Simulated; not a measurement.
# YPO4 (I4_1/amd): V_O-C_P, q = +1, part 2 of 2

How does the lattice of YPO4 (I4_1/amd) respond to V_O-C_P at charge +1, and which states lie at the filling edge? The model is a cell of 48 host atoms with 1 site emptied and C put on another atom's site.

Plane-wave PAW DFT, PBEsol; relaxation and single points of a defect supercell at fixed charge in a uniform background.

So far: The starting structure; Geometry, PBEsol.

**3. Single point on the relaxed structure**

Level of this step: plane-wave PAW DFT, PBEsol; single point of a charged defect supercell on the structure relaxed with PBEsol.

This run also reports how far each state near the gap is spread.

qp1.point/input.yaml reads:

```yaml
crystal:
  checkpoint: "../qp1.relax.run"
  host: checkpoint
total_charge: 1
basis:
  ecutwfc: 420
  xc_grid: 2
hamiltonian:
  xc: pbesol
kpoints:
  mp_grid: { grid: [1, 1, 1] }
scf:
  occupations: { method: fixed }
  max_iter: 60
output:
  forces: true
  eigenvalues: true
  charged_corrections:
    epsilon: [3.21, 3.21, 3.63]
    static_epsilon: [8.66, 8.66, 9.87]
    defect_position: [0.791602, 0.378926, 0.208398]
  eigenstates: { localisation: true }
  populations: true
checkpoint:
  read: "../qp1.relax.run"
  write: "../qp1.point.run"
  compress: false
  write_wavefunctions: false
  write_every: 100000
```

Run with:

```bash
$ dft run input.yaml --threads 2 --pin off --max-ram 3768MiB --backend cpu --events-out ev --progress --plain --runs-dir out
```

Numbers of over 12 decimals in the logs are rounded to 6 here.

The log of the run:

```text
[...]
Warning: at least one further symmetry operation maps every atom of the structure, as the run holds it, onto an atom to within 2.59e-5 (fractional), and is not used: no operation is sought that the atoms, as the run holds them, miss by more than 2.00e-5, [...]
crystal.checkpoint: the structure is that of <dir>, a `relax` run, at its step 8: its result, under pbesol at a charge of 1 e; 47 atoms read, 0 with a starting moment; crystal.structure_sha256 for this input is
[...]
Crystal: 47 atoms, lattice volume = 570.072 Å³
Basis set: ecut = 420 eV, 11153 PW (Γ), exchange–correlation on 128×128×144 points (8 copies of the dense FFT grid, shifted against one another)
Bands: 203, of which v1, the nominal top of the filled ones, is band 156 counted from 1 (155 counted from 0)
Symmetry: 1 space group operations
[...]
k-points: 1
[...]
SCF iter   1: F=—  HF=-53246.391212 eV  |F-HF|=—  |Δ(HF+E_count)|=         —  Δρ=1.83e-6  dr2=2.23e-8  ethr=2.25e-11  ⟨swp⟩=3.0  Hψ=495  notcnv=0
[...]
SCF iter   2: F=-53246.391212 eV  HF=-53246.391212 eV  |F-HF|=1.01e-8  |Δ(HF+E_count)|=   8.60e-9  Δρ=9.87e-7  dr2=8.83e-9  ethr=7.13e-12  ⟨swp⟩=3.0  Hψ=511  notcnv=0
SCF 1 converged in 2 iterations: F = -53246.391212 eV  dr2 = 8.83e-9
[...]
SCF converged after 2 iterations
Free energy (F): -53246.391212 eV
[...]
Internal energy: -53246.391212 eV  (E = F + TS)
E sigma→0 (E₀):  -53246.391212 eV
Fermi energy:    6.422450 eV
[...]
--- Forces (eV/Å), atoms counted from 1 ---
  atom   1  Y      0.00064098    -0.00013541     0.00157531
  atom   2  Y     -0.00017144     0.00028956    -0.00063149
  atom   3  Y     -0.00023874     0.00010086     0.00050852
  [... 3 atoms left out ...]
  atom   7  Y      0.00090492    -0.00013424    -0.00392648
  [... 4 atoms left out ...]
  atom  12  C     -0.00745392     0.00062495    -0.00261947
  [... 6 atoms left out ...]
  atom  19  O     -0.00027159     0.00035311     0.00002921
  atom  20  O      0.00027431     0.00020986     0.00056652
  [... 6 atoms left out ...]
  atom  27  O      0.00231059    -0.00003249    -0.00855871
  [... 2 atoms left out ...]
  atom  30  O      0.00034850    -0.00016478     0.00066529
  atom  31  O     -0.00003955    -0.00031489     0.00000655
  [... 4 atoms left out ...]
  atom  36  O     -0.00028451     0.00057455    -0.00031435
  [... 6 atoms left out ...]
  atom  43  O     -0.00010652    -0.00081649    -0.00022437
  [... 4 atoms left out ...]
  max |Σ_I F_I| component: 8.15e-5 eV/Å
[...]
F Makov-Payne    = n/a  (the rows are of the electrons' constant alone; dft place-levels tells what screens the charge)
[...]
--- Band table (eV) ---
[...]
--- Löwdin populations: 47 sites ---
  site symbol       q [e]
     0      Y      9.7556
     1      Y      9.7630
     2      Y      9.7343
  [... 3 atoms left out ...]
     6      Y      9.7303
  [... 4 atoms left out ...]
    11      C      3.2925
  [... 6 atoms left out ...]
    18      O      6.7180
    19      O      6.7212
  [... 6 atoms left out ...]
    26      O      6.4568
  [... 2 atoms left out ...]
    29      O      6.7212
    30      O      6.7180
  [... 4 atoms left out ...]
    35      O      6.4373
  [... 6 atoms left out ...]
    42      O      6.4372
  [... 4 atoms left out ...]
  spilling = 0.010517 (of n_electrons = 312.000000)
```

The job ended after 4.4 s (2 threads of Arm Neoverse V2, shared host; peak memory 0.7 GiB; 8.3 s of CPU time).

From eigenstates.tsv, first k-point; energies on the run's zero. The participation number counts the atoms that a state is spread over, of 47; bands count from 0.

| spin | band | energy (eV) | occupation | participation | largest share on | share |
| --- | --- | --- | --- | --- | --- | --- |
| both | 150 | 5.876 | 2.00 | 17.8 | O37 | 0.09 |
| both | 151 | 5.903 | 2.00 | 21.7 | O44 | 0.07 |
| both | 152 | 6.011 | 2.00 | 10.8 | O18 | 0.12 |
| both | 153 | 6.053 | 2.00 | 10.5 | O22 | 0.11 |
| both | 154 | 6.183 | 2.00 | 9.5 | O27 | 0.21 |
| both | 155 | 6.422 | 2.00 | 21.4 | O27 | 0.12 |
| both | 156 | 11.276 | 0.00 | 9.1 | Y3 | 0.24 |
| both | 157 | 11.820 | 0.00 | 7.3 | C12 | 0.31 |
| both | 158 | 12.340 | 0.00 | 6.6 | Y7 | 0.35 |
| both | 159 | 12.443 | 0.00 | 5.9 | Y3 | 0.36 |
| both | 160 | 12.458 | 0.00 | 17.9 | Y7 | 0.20 |

Under PBEsol at the zone centre alone, the highest filled state is spread over 21 of 47 atoms, and the lowest empty one, 4.85 eV above it, is spread over 9 of 47 atoms.

Valence electrons by atom (Löwdin), nearest atoms first, with the excess over far atoms of the same element, which can also hold differences between inequivalent host sites (the log counts sites from 0):

| atom | distance from the centre (Å) | electrons | excess |
| --- | --- | --- | --- |
| C12 | 1.29 | 3.293 | - |
| O27 | 1.67 | 6.457 | -0.256 |
| O43 | 1.91 | 6.437 | -0.276 |
| O36 | 1.91 | 6.437 | -0.276 |
| Y7 | 2.67 | 9.730 | -0.043 |
| O30 | 3.03 | 6.721 | 0.008 |
| O20 | 3.03 | 6.721 | 0.008 |
| O19 | 3.18 | 6.718 | 0.005 |

From the caveats of place-levels on the PBEsol run of this state at the zone centre alone, each cut to its opening words:

- charge +1: how wide its charge is, is not read beside other atoms or cores, and a band state would take no correction
- charge +1: its only k-point is the zone centre, where a defect's energies can be off by tenths of an eV or more
- charge +1: the far atoms show a dipole or second moment of the defect's charge, for which the correction takes or leaves out 0.06 eV: further moments aren't read, and the [...]
- charge +1: its displacements don't fall off away from the defect: farther atoms stand 0.025 Å off the host's places

**4. What came out**

| Property | Result |
| --- | --- |
| charge | +1 |
| total moment | none, the run has no spin polarisation |
| energy gained in the first finished relaxation of this state as set up | 6.05 eV, from the randomly displaced start |
| largest displacement from the ideal sites | 0.52 Å |
| atoms nearest to the centre | C 1.29, O 1.67, O 1.91, O 1.91, Y 2.67, O 3.03, O 3.03 Å |
| correction by place-levels, image charge and alignment (PBEsol) | -0.10 eV |
| highest filled state at the first k-point | spread over 21 of 47 atoms |
| lowest empty state at the first k-point | 4.85 eV above it, spread over 9 of 47 atoms |

At charge +1 the cell relaxes by 6.05 eV from its start (a figure that depends in part on that start) in its first finished relaxation; after the last one (PBEsol) atoms stand up to 0.52 Å from the ideal sites; at the first k-point the highest filled state is spread over 21 of 47 atoms and the lowest empty one lies 4.85 eV above it. place-levels (PBEsol) holds charge +1 at 0 μB (lowest) and 2 μB (4.17 eV over the lowest), and puts (+2/+1) at 0.00 eV (with band filling) and (+1/0) at 4.12 eV above the valence top, with a gap of 6.08 eV. The energy fell by 6.053 eV from the randomly displaced start; against the sites as typed, C12 ends farthest off, by 0.52 Å, once the mean shift is taken out. What this leaves open: sampling at the zone centre alone can move energies of charged and open-shell states by tenths of an eV or more in cells of this size; PBEsol makes the gap too small and tends to spread out bound carriers.

[Logs are printed without paths, hosts, clocks, repeated set-up lines and the standing remarks that a program may print on its own settings, such as how far it seeks lower states.]

[Hosts, paths, dates, database ids (printed as entryN), source tags and the programs' standing remarks are cut or masked in the printed files.]

[A defect's name tells the site on which it was built; relaxed atoms can leave that site.]

[For some hosts the program warned that the k-mesh of the response run may be too coarse for force constants and the static dielectric constant; such warnings are not shown here.]
